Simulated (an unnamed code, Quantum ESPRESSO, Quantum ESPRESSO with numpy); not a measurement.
# K2Se: band edges in two programs, part 3 of 4

How far can the band-edge numbers of K2Se be trusted? Compute them twice, with different programs.

Quantum ESPRESSO 7.5 and the unnamed code; DFT LDA, scalar-relativistic, plane waves, GBRV ultrasoft pseudopotentials (the session's first sound run).

So far, gap on the ground-state mesh (eV): step 2 (ground state, Quantum ESPRESSO) 2.11.

### Step 6. Deformation potentials, Quantum ESPRESSO

Levels of different cells share no zero. Differences between bands need none; single edges are taken against the potential at the nuclei and a deep semicore band.

Numbers from this step:

```
bulk modulus                            : 21.8 GPa
conduction volume potential             : -0.594 eV, from the deepest semicore band
valence volume potential                : 1.453 eV, from the deepest semicore band
C11                                     : 35.2 GPa
C12                                     : 14.8 GPa
C44                                     : 8.8 GPa
effective acoustic potentials           : 0.59 eV, electrons, as the scattering model takes them: the volume part, with a shear part where a uniaxial potential or b and d were obtained; below cubic symmetry the r.m.s. over the strain directions that were run, each counted once
volume deformation potential of the gap : -2.048 eV, dE_gap/dlnV
pressure coefficient of the gap         : 93.8 meV/GPa
```

Central differences at +-0.01; hydro per unit volume strain; trig: xy = yz = xz; mean over a degenerate set; potential at the nuclei: smooth potential under a Gaussian of 0.2 Å, mean over atoms; neither reference gives absolute potentials. Deformation, by row:

```csv
strain,band,point,kx (Å⁻¹),ky (Å⁻¹),kz (Å⁻¹),"dE/d(strain), from the electrostatic potential at the nuclei (eV)",the same from the deepest semicore band (eV),lowest branch less the mean (eV),highest branch less the mean (eV)
hydro,conduction,Γ,0,0,0,-0.53,-0.594,-,-
hydro,valence,X,-0.848,0,0,1.517,1.453,0,0
zz,conduction,Γ,0,0,0,-0.528,-0.596,-,-
zz,valence,X,-0.848,0,0,1.015,0.948,-0.298,0.298
zz,valence,X,0,0,-0.848,2.524,2.457,0,0
trig,conduction,Γ,0,0,0,-0.02,-0.023,-,-
trig,valence,X,-0.848,0,0,-0.012,-0.015,-2.143,2.143
```

One per cent more volume, by uniform scaling, moves the gap of 2.11 eV by -20 meV.

### Step 7. Zone-centre phonons and dielectric response, Quantum ESPRESSO

The response to fields and displacements at Γ gives ε∞, the Born charges and the optical modes.

This step: DFT LDA, scalar-relativistic, plane waves, GBRV ultrasoft pseudopotentials (Quantum ESPRESSO 7.5).

Input file ph.in:

```
phonons
 &inputph
    prefix='x',
    outdir='./tmp',
    fildyn='g.dyn',
    tr2_ph=1.0d-16,
    epsil=.true.,
 /
0.000000000 0.000000000 0.000000000
```

Input file scf.in:

```
 &control
    calculation='scf',
    prefix='x',
    outdir='./tmp',
    pseudo_dir='./pseudo',
    tprnfor=.true.,
    tstress=.true.,
 /
 &system
    ibrav=0,
    nat=3,
    ntyp=2,
    ecutwfc=40.0,
    ecutrho=240.0,
    occupations='fixed',
    nbnd=14,
 /
 &electrons
    conv_thr=1.0d-12,
    mixing_beta=0.7,
    electron_maxstep=100,
 /
ATOMIC_SPECIES
 K      39.0983  K.upf
 Se     78.9710  Se.upf
CELL_PARAMETERS angstrom
     0.000000000    3.703401391    3.703401391
     3.703401391    0.000000000    3.703401391
     3.703401391    3.703401391    0.000000000
ATOMIC_POSITIONS crystal
 K      0.250000000   0.250000000   0.250000000
 K      0.750000000   0.750000000   0.750000000
 Se     0.000000000   0.000000000   0.000000000
K_POINTS automatic
 6 6 6 0 0 0
```

Started as:

```sh
OMP_NUM_THREADS=1 mpirun -n 4 ph.x -nk 4 -in ph.in > ph.out
```

The log of the run:

```text
[banner, memory and clock lines left out]
Program PHONON v.7.5

     ./tmp/x.save/

     IMPORTANT: XC functional enforced from input :
     Exchange-correlation= PZ
                           (   1   1   0   0   0   0   0)
     Any further DFT definition will be discarded
     Please, verify this is what you really want

     G-vector sticks info

     Reading collected, re-writing distributed wavefunctions in ./tmp/

     Number and degeneracy of irreps per q-point
       N         xq(1)         xq(2)         xq(3)   N irreps
       1   0.000000000   0.000000000   0.000000000       3
        3   3   3

     Calculation of q =    0.0000000   0.0000000   0.0000000

     phonons

     bravais-lattice index     =            0
     lattice parameter (alat)  =       9.8973  a.u.
     unit-cell volume          =     685.5339 (a.u.)^3
     number of atoms/cell      =            3
     number of atomic types    =            2
     kinetic-energy cut-off    =      40.0000  Ry
     charge density cut-off    =     240.0000  Ry
     convergence threshold     =      1.0E-16
     beta                      =       0.7000
     number of iterations used =            4
     Exchange-correlation= PZ
                           (   1   1   0   0   0   0   0)

     celldm(1)=    9.89725  celldm(2)=    0.00000  celldm(3)=    0.00000
     celldm(4)=    0.00000  celldm(5)=    0.00000  celldm(6)=    0.00000

     crystal axes: (cart. coord. in units of alat)
               a(1) = (  0.0000  0.7071  0.7071 )
               a(2) = (  0.7071  0.0000  0.7071 )
               a(3) = (  0.7071  0.7071  0.0000 )

     reciprocal axes: (cart. coord. in units 2 pi/alat)
               b(1) = ( -0.7071  0.7071  0.7071 )
               b(2) = (  0.7071 -0.7071  0.7071 )
               b(3) = (  0.7071  0.7071 -0.7071 )

     Atoms inside the unit cell:

     Cartesian axes

     site n.  atom      mass           positions (alat units)
        1  K      39.0983   tau(    1) = (    0.35355    0.35355    0.35355  )
        2  K      39.0983   tau(    2) = (    1.06066    1.06066    1.06066  )
        3  Se     78.9710   tau(    3) = (    0.00000    0.00000    0.00000  )

     Computing dynamical matrix for
                    q = (   0.0000000   0.0000000   0.0000000 )

     49 Sym.Ops. (with q -> -q+G )

     G cutoff =  595.4987  (  43143 G-vectors)     FFT grid: ( 50, 50, 50)
     G cutoff =  396.9991  (  23409 G-vectors)  smooth grid: ( 40, 40, 40)
     number of k points=    16
                       cart. coord. in units 2pi/alat
        k(    1) = (   0.0000000   0.0000000   0.0000000), wk =   0.0092593
        k(    2) = (   0.1178511   0.1178511  -0.1178511), wk =   0.0740741
        k(    3) = (   0.2357023   0.2357023  -0.2357023), wk =   0.0740741
        k(    4) = (  -0.3535534  -0.3535534   0.3535534), wk =   0.0370370
        k(    5) = (   0.2357023   0.0000000  -0.0000000), wk =   0.0555556
        k(    6) = (   0.3535534   0.1178511  -0.1178511), wk =   0.2222222
        k(    7) = (  -0.2357023  -0.4714045   0.4714045), wk =   0.2222222
        k(    8) = (  -0.1178511  -0.3535534   0.3535534), wk =   0.2222222
        k(    9) = (   0.0000000  -0.2357023   0.2357023), wk =   0.1111111
        k(   10) = (   0.4714045   0.0000000  -0.0000000), wk =   0.0555556
        k(   11) = (  -0.1178511  -0.5892557   0.5892557), wk =   0.2222222
        k(   12) = (  -0.0000000  -0.4714045   0.4714045), wk =   0.1111111
        k(   13) = (  -0.7071068   0.0000000   0.0000000), wk =   0.0277778
        k(   14) = (  -0.2357023  -0.4714045   0.7071068), wk =   0.2222222
        k(   15) = (  -0.1178511  -0.3535534   0.5892557), wk =   0.2222222
        k(   16) = (  -0.7071068   0.2357023   0.0000000), wk =   0.1111111

     PseudoPot. # 1 for K  read from file:
     ./pseudo/K.upf
     Pseudo is Ultrasoft + core correction, Zval =  9.0
     Using radial grid of  841 points,  6 beta functions with:
                l(1) =   0
                l(2) =   0
                l(3) =   1
                l(4) =   1
                l(5) =   2
                l(6) =   2
     Q(r) pseudized with  6 coefficients,  rinner =    1.500   1.500   1.500
                                                       1.500   1.500

     PseudoPot. # 2 for Se read from file:
     ./pseudo/Se.upf
     Pseudo is Ultrasoft + core correction, Zval =  6.0
     Using radial grid of  877 points,  6 beta functions with:
                l(1) =   0
                l(2) =   0
                l(3) =   1
                l(4) =   1
                l(5) =   2
                l(6) =   2
     Q(r) pseudized with  8 coefficients,  rinner =    1.300   1.300   1.300
                                                       1.300   1.300

     Mode symmetry, O_h (m-3m)  point group:

     Electric field:
     Dielectric constant
     Born effective charges as d Force / d E

     Atomic displacements:
     There are    3 irreducible representations

     Representation     1      3 modes -  To be done

     Representation     2      3 modes -  To be done

     Representation     3      3 modes -  To be done

     Alpha used in Ewald sum =   2.3000

     Electric Fields Calculation

      thresh= 1.000E-02 alpha_mix =  0.700 |ddv_scf|^2 =  2.222E-07

      thresh= 4.714E-05 alpha_mix =  0.700 |ddv_scf|^2 =  2.795E-08

      thresh= 1.672E-05 alpha_mix =  0.700 |ddv_scf|^2 =  1.886E-10

      thresh= 1.373E-06 alpha_mix =  0.700 |ddv_scf|^2 =  1.740E-11

      thresh= 4.172E-07 alpha_mix =  0.700 |ddv_scf|^2 =  6.176E-13

      thresh= 7.859E-08 alpha_mix =  0.700 |ddv_scf|^2 =  8.510E-16

      thresh= 2.917E-09 alpha_mix =  0.700 |ddv_scf|^2 =  4.041E-17

     End of electric fields calculation

          Dielectric constant in cartesian axis

          (       3.453248030      -0.000000000       0.000000000 )
          (       0.000000000       3.453248030      -0.000000000 )
          (      -0.000000000       0.000000000       3.453248030 )

          Effective charges (d Force / dE) in cartesian axis without acoustic sum rule applied (asr)

           atom    1  K     Mean Z*:        0.91188
      Ex  (        0.91188       -0.00000       -0.00000 )
      Ey  (       -0.00000        0.91188       -0.00000 )
      Ez  (       -0.00000       -0.00000        0.91188 )
           atom    2  K     Mean Z*:        0.91188
      Ex  (        0.91188        0.00000       -0.00000 )
      Ey  (       -0.00000        0.91188       -0.00000 )
      Ez  (       -0.00000       -0.00000        0.91188 )
           atom    3  Se    Mean Z*:       -1.85251
      Ex  (       -1.85251        0.00000       -0.00000 )
      Ey  (        0.00000       -1.85251        0.00000 )
      Ez  (        0.00000        0.00000       -1.85251 )

          Effective charges Sum: Mean:       -0.02875
             -0.02875       -0.00000       -0.00000
              0.00000       -0.02875       -0.00000
             -0.00000       -0.00000       -0.02875

          Effective charges (d Force / dE) in cartesian axis with asr applied:
           atom    1  K     Mean Z*:        0.92146
      E*x (        0.92146       -0.00000       -0.00000 )
      E*y (       -0.00000        0.92146       -0.00000 )
      E*z (       -0.00000       -0.00000        0.92146 )
           atom    2  K     Mean Z*:        0.92146
      E*x (        0.92146        0.00000        0.00000 )
      E*y (       -0.00000        0.92146       -0.00000 )
      E*z (        0.00000       -0.00000        0.92146 )
           atom    3  Se    Mean Z*:       -1.84293
      E*x (       -1.84293        0.00000        0.00000 )
      E*y (        0.00000       -1.84293        0.00000 )
      E*z (        0.00000        0.00000       -1.84293 )

     Representation #   1 modes #   1   2   3

     Self-consistent Calculation

      thresh= 1.000E-02 alpha_mix =  0.700 |ddv_scf|^2 =  4.082E-07

      thresh= 6.389E-05 alpha_mix =  0.700 |ddv_scf|^2 =  7.452E-08

      thresh= 2.730E-05 alpha_mix =  0.700 |ddv_scf|^2 =  6.799E-11

      thresh= 8.246E-07 alpha_mix =  0.700 |ddv_scf|^2 =  1.267E-13

      thresh= 3.560E-08 alpha_mix =  0.700 |ddv_scf|^2 =  3.884E-15

      thresh= 6.232E-09 alpha_mix =  0.700 |ddv_scf|^2 =  3.301E-17

     End of self-consistent calculation

     Convergence has been achieved

     Representation #   2 modes #   4   5   6

     Self-consistent Calculation

      thresh= 1.000E-02 alpha_mix =  0.700 |ddv_scf|^2 =  6.090E-08

      thresh= 2.468E-05 alpha_mix =  0.700 |ddv_scf|^2 =  8.628E-09

      thresh= 9.289E-06 alpha_mix =  0.700 |ddv_scf|^2 =  1.452E-10

[...]
thresh= 2.455E-09 alpha_mix =  0.700 |ddv_scf|^2 =  1.621E-17

     End of self-consistent calculation

     Convergence has been achieved

     Representation #   3 modes #   7   8   9

     Self-consistent Calculation

      thresh= 1.000E-02 alpha_mix =  0.700 |ddv_scf|^2 =  2.294E-07

      thresh= 4.789E-05 alpha_mix =  0.700 |ddv_scf|^2 =  3.700E-08

      thresh= 1.923E-05 alpha_mix =  0.700 |ddv_scf|^2 =  2.044E-10

      thresh= 1.430E-06 alpha_mix =  0.700 |ddv_scf|^2 =  8.608E-12

      thresh= 2.934E-07 alpha_mix =  0.700 |ddv_scf|^2 =  1.271E-14

      thresh= 1.127E-08 alpha_mix =  0.700 |ddv_scf|^2 =  1.973E-16

      thresh= 1.404E-09 alpha_mix =  0.700 |ddv_scf|^2 =  6.121E-18

     End of self-consistent calculation

     Convergence has been achieved

     Number of q in the star =    1
     List of q in the star:
          1   0.000000000   0.000000000   0.000000000

          Dielectric constant in cartesian axis

          (       3.453248030      -0.000000000       0.000000000 )
          (       0.000000000       3.453248030      -0.000000000 )
          (      -0.000000000       0.000000000       3.453248030 )

          Effective charges (d Force / dE) in cartesian axis without acoustic sum rule applied (asr)

           atom    1  K     Mean Z*:        0.91188
      Ex  (        0.91188       -0.00000       -0.00000 )
      Ey  (       -0.00000        0.91188       -0.00000 )
      Ez  (       -0.00000       -0.00000        0.91188 )
           atom    2  K     Mean Z*:        0.91188
      Ex  (        0.91188        0.00000       -0.00000 )
      Ey  (       -0.00000        0.91188       -0.00000 )
      Ez  (       -0.00000       -0.00000        0.91188 )
           atom    3  Se    Mean Z*:       -1.85251
      Ex  (       -1.85251        0.00000       -0.00000 )
      Ey  (        0.00000       -1.85251        0.00000 )
      Ez  (        0.00000        0.00000       -1.85251 )

          Effective charges Sum: Mean:       -0.02875
             -0.02875       -0.00000       -0.00000
              0.00000       -0.02875       -0.00000
             -0.00000       -0.00000       -0.02875

          Effective charges (d Force / dE) in cartesian axis with asr applied:
           atom    1  K     Mean Z*:        0.92146
      E*x (        0.92146       -0.00000       -0.00000 )
      E*y (       -0.00000        0.92146       -0.00000 )
      E*z (       -0.00000       -0.00000        0.92146 )
           atom    2  K     Mean Z*:        0.92146
      E*x (        0.92146        0.00000        0.00000 )
      E*y (       -0.00000        0.92146       -0.00000 )
      E*z (        0.00000       -0.00000        0.92146 )
           atom    3  Se    Mean Z*:       -1.84293
      E*x (       -1.84293        0.00000        0.00000 )
      E*y (        0.00000       -1.84293        0.00000 )
      E*z (        0.00000        0.00000       -1.84293 )

     Diagonalizing the dynamical matrix

     q = (    0.000000000   0.000000000   0.000000000 )

 **************************************************************************
     freq (    1) =       0.081398 [THz] =       2.715139 [cm-1]
     freq (    2) =       0.081398 [THz] =       2.715139 [cm-1]
     freq (    3) =       0.081398 [THz] =       2.715139 [cm-1]
     freq (    4) =       3.911801 [THz] =     130.483624 [cm-1]
     freq (    5) =       3.911801 [THz] =     130.483624 [cm-1]
     freq (    6) =       3.911801 [THz] =     130.483624 [cm-1]
     freq (    7) =       4.154213 [THz] =     138.569628 [cm-1]
     freq (    8) =       4.154213 [THz] =     138.569628 [cm-1]
     freq (    9) =       4.154213 [THz] =     138.569628 [cm-1]
 **************************************************************************

     Mode symmetry, O_h (m-3m)  point group:

     freq (   1-   3) =          2.7  [cm-1]   --> T_1u G_15  G_4- I
     freq (   4-   6) =        130.5  [cm-1]   --> T_2g G_25' G_5+ R
     freq (   7-   9) =        138.6  [cm-1]   --> T_1u G_15  G_4- I
```

ε∞:

```
3.45 0.00 0.00
0.00 3.45 0.00
0.00 0.00 3.45
```

Born charge (rows field, columns displacement), before the sum rule (e), principal values of the symmetric part by kind of site:

```csv
atom,atoms with these values,low,middle,high,mean
K1,2,0.91,0.91,0.91,0.91
Se3,1,-1.85,-1.85,-1.85,-1.85
```

In full for Se3:

```
-1.85  0.00  0.00
 0.00 -1.85  0.00
 0.00  0.00 -1.85
```

Normalised displacements of the dynamical-matrix file; no sum rule. The modes at Γ (shares of kinetic energy by element, %):

```csv
mode,frequency (cm⁻¹),symmetry,K %,Se %
1,2.7,T_1u G_15 G_4- I,50,50
2,2.7,T_1u G_15 G_4- I,50,50
3,2.7,T_1u G_15 G_4- I,50,50
4,130.5,T_2g G_25' G_5+ R,100,0
5,130.5,T_2g G_25' G_5+ R,100,0
6,130.5,T_2g G_25' G_5+ R,100,0
7,138.6,T_1u G_15 G_4- I,50,50
8,138.6,T_1u G_15 G_4- I,50,50
9,138.6,T_1u G_15 G_4- I,50,50
```

Displacements in mode 5 (130.5 cm⁻¹), the largest set to 1:
```
K1   0.88  1.00  0.63
K2  -0.88 -1.00 -0.63
Se3  0.00  0.00  0.00
```

Displacements in mode 8 (138.6 cm⁻¹), the largest set to 1:
```
K1   1.00  0.91  0.00
K2   1.00  0.91  0.00
Se3 -0.99 -0.90  0.00
```

The ε∞ is isotropic, 3.45. Mean Born charge (rows field, columns displacement), before the sum rule: K1 0.91, Se3 -1.85 e.

### Step 8. Modes, infrared intensities and the static constant, Quantum ESPRESSO

The dynamical matrix is diagonalised with the sum rule, and the modes' dipoles give the ionic part of the static constant.

Input file dynmat.in:

```
 &input
    fildyn='g.dyn',
    asr='simple',
    fileig='dynmat.eig',
    lperm=.true.,
 /
```

Started as:

```sh
dynmat.x -in dynmat.in > dynmat.out
```

The log of the run:

```text
[banner, memory and clock lines left out]
Program DYNMAT v.7.5

     Reading Dynamical Matrix from file g.dyn
     ...Force constants read
     ...epsilon and Z* read
     A direction for q was not specified:TO-LO splitting will be absent

     Polarizability (A^3 units)
     multiply by 0.550131 for Clausius-Mossotti correction
        19.831883    0.000000   -0.000000
        -0.000000   19.831883    0.000000
         0.000000   -0.000000   19.831883

     IR activities are in (D/A)^2/amu units

# mode   [cm-1]    [THz]      IR
    1     -0.00   -0.0000    0.0000
    2     -0.00   -0.0000    0.0000
    3     -0.00   -0.0000    0.0000
    4    130.40    3.9094    0.0000
    5    130.40    3.9094    0.0000
    6    130.40    3.9094    0.0000
    7    138.54    4.1534    1.9943
    8    138.54    4.1534    1.9943
    9    138.54    4.1534    1.9943

Electronic dielectric permittivity tensor (relative, adimensional)
         3.453248    0.000000   -0.000000
        -0.000000    3.453248    0.000000
         0.000000   -0.000000    3.453248

 ... with zone-center polar mode contributions
         5.634709   -0.000000   -0.000000
        -0.000000    5.634709    0.000000
        -0.000000    0.000000    5.634709

0    -0.000000   0.000000   )
 ( -0.000000   0.000000    -0.579237   0.000000    -0.000000   0.000000   )
 ( -0.000000   0.000000     0.573557   0.000000     0.000000   0.000000   )
     freq (    9) =       4.153399 [THz] =     138.542482 [cm-1]
 (  0.000000   0.000000     0.000000   0.000000    -0.579237   0.000000   )
 (  0.000000   0.000000     0.000000   0.000000    -0.579237   0.000000   )
 (  0.000000   0.000000    -0.000000   0.000000     0.573557   0.000000   )
 **************************************************************************
```

Unit eigenvectors of the mass-weighted matrix after the sum rule; no LO-TO term. The modes at Γ (shares of kinetic energy by element, %):

```csv
mode,frequency (cm⁻¹),symmetry,K %,Se %
1,0.0,T_1u G_15 G_4- I,50,50
2,0.0,T_1u G_15 G_4- I,50,50
3,0.0,T_1u G_15 G_4- I,50,50
4,130.4,T_2g G_25' G_5+ R,100,0
5,130.4,T_2g G_25' G_5+ R,100,0
6,130.4,T_2g G_25' G_5+ R,100,0
7,138.5,T_1u G_15 G_4- I,50,50
8,138.5,T_1u G_15 G_4- I,50,50
9,138.5,T_1u G_15 G_4- I,50,50
```

Each mode apart, no LO-TO term. Infrared lines, with heights relative to the strongest:

```csv
position (cm⁻¹),lines merged,label,"IR intensity, relative"
130,3,T_2g G_25' G_5+ R,0.0
139,3,T_1u G_15 G_4- I,100
```

ε₀ (ions relaxed, fixed cell):

```
5.63 0.00 0.00
0.00 5.63 0.00
0.00 0.00 5.63
```

The highest mode in this list at Γ, 138.5 cm⁻¹, has its largest share on K (50 % of the kinetic energy). The infrared spectrum is led by the line at 139 cm⁻¹ (T_1u G_15 G_4- I).

(Part 3 of 4 ends here.)

[Launcher and loader lines and one remark on files are left out of these logs.]

[Logs are printed without paths, hosts, clocks, repeated set-up lines and the standing remarks that a program may print on its own settings, such as how far it seeks lower states.]

[Hosts, paths, dates, database ids (printed as entryN), source tags and the programs' standing remarks are cut or masked in the printed files.]
